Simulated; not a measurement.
## TiNi, mode at q = (0, -0.5, -0.5) of 93.1i cm⁻¹, pattern of space group no. 65: energy from the parent against largest atomic shift, fitted and tested on a withheld row

System: TiNi, mode at q = (0, -0.5, -0.5) of 93.1i cm⁻¹, pattern of space group no. 65, 2 Ti and 2 Ni in the cell. Cell as run: a = 2.970, b = 4.200, c = 4.200 Å, angles 90.0, 90.0, 90.0°, 4 atoms. From the study “What TiNi (Pm-3m) distorts into”.

Method: DFT PBEsol, scalar-relativistic, plane waves, PAW. Settings shared by all rows: cutoff 420 eV, Methfessel-Paxton occupations, smearing width 0.15 eV. Each path keeps the symmetry of its pattern, so a lower phase may lie along a pattern not tried. The phonon runs are without spin polarisation, although Ni often carries a moment.

Results; the value marked ? is withheld:

```tsv
largest atomic shift (Å)	energy from the parent (meV/atom)
0	0.00
0.04	-0.69
0.08	-2.42
0.14	?
0.22	-1.10
0.32	35.70
```

Q: Fit the rows given and predict the energy from the parent at largest atomic shift = 0.14 Å.

**Law.** Measured from the parent, where it is zero, the energy is expanded in even powers of the amplitude, as for a mode whose two signs are alike. In symbols, E = c2 u² + c4 u⁴ + c6 u⁶, with energy from the parent in meV/atom.

**Fit.** Least squares on 4 rows gives c2 = -438.124, c4 = 9388.77 and c6 = -16656.3.

```tsv
largest atomic shift (Å)	computed	fit	computed − fit
0.04	-0.69	-0.677	-0.013
0.08	-2.42	-2.424	0.004
0.22	-1.10	-1.100	0.000
0.32	35.70	35.700	0.000
```

The quadratic term is negative, so the parent is unstable along this mode; the fit's minimum lies at u = 0.158 Å, 5.35 meV/atom down.

**Prediction.** At largest atomic shift = 0.14 Å the law predicts -5.106 meV/atom. The computed value is -4.88 meV/atom, 0.226 above the prediction. The row lies between fitted rows, so this is an interpolation.

Wall times in the study that this comes from, which may hold more runs than are used here (PBEsol, TiNi, cutoff 420 eV), all on 4 threads of Arm Neoverse V2, shared host:

| run | atoms | k-mesh | q-mesh | runs | wall time |
| --- | --- | --- | --- | --- | --- |
| SCF | 2 | 6×6×6 | – | 1 | 0.42 s |
| cell relaxation | 2 | 12×12×12 | – | 2 | 2.4 s each |
| DFPT phonons | 2 | 12×12×12 | – | 1 | 7.3 s |
| DFPT phonons | 2 | 12×12×12 | 4×4×4 | 3 | 3.5 to 4.2 min each |
| SCF | 2 | 12×12×12 | – | 3 | 0.71 to 1.1 s each |
| SCF | 4 | 14×10×10 | – | 13 | 3.5 to 7.4 s each |
| cell relaxation | 4 | 14×10×10 | – | 1 | 1.8 min |
| cell relaxation | 4 | 10×14×8 | – | 1 | 29 s |
| DFPT phonons | 4 | 10×14×8 | – | 1 | 75 s |

[Logs are printed without paths, hosts, clocks, repeated set-up lines and the standing remarks that a program may print on its own settings, such as how far it seeks lower states.]

[Hosts, paths, dates, database ids (printed as entryN), source tags and the programs' standing remarks are cut or masked in the printed files.]
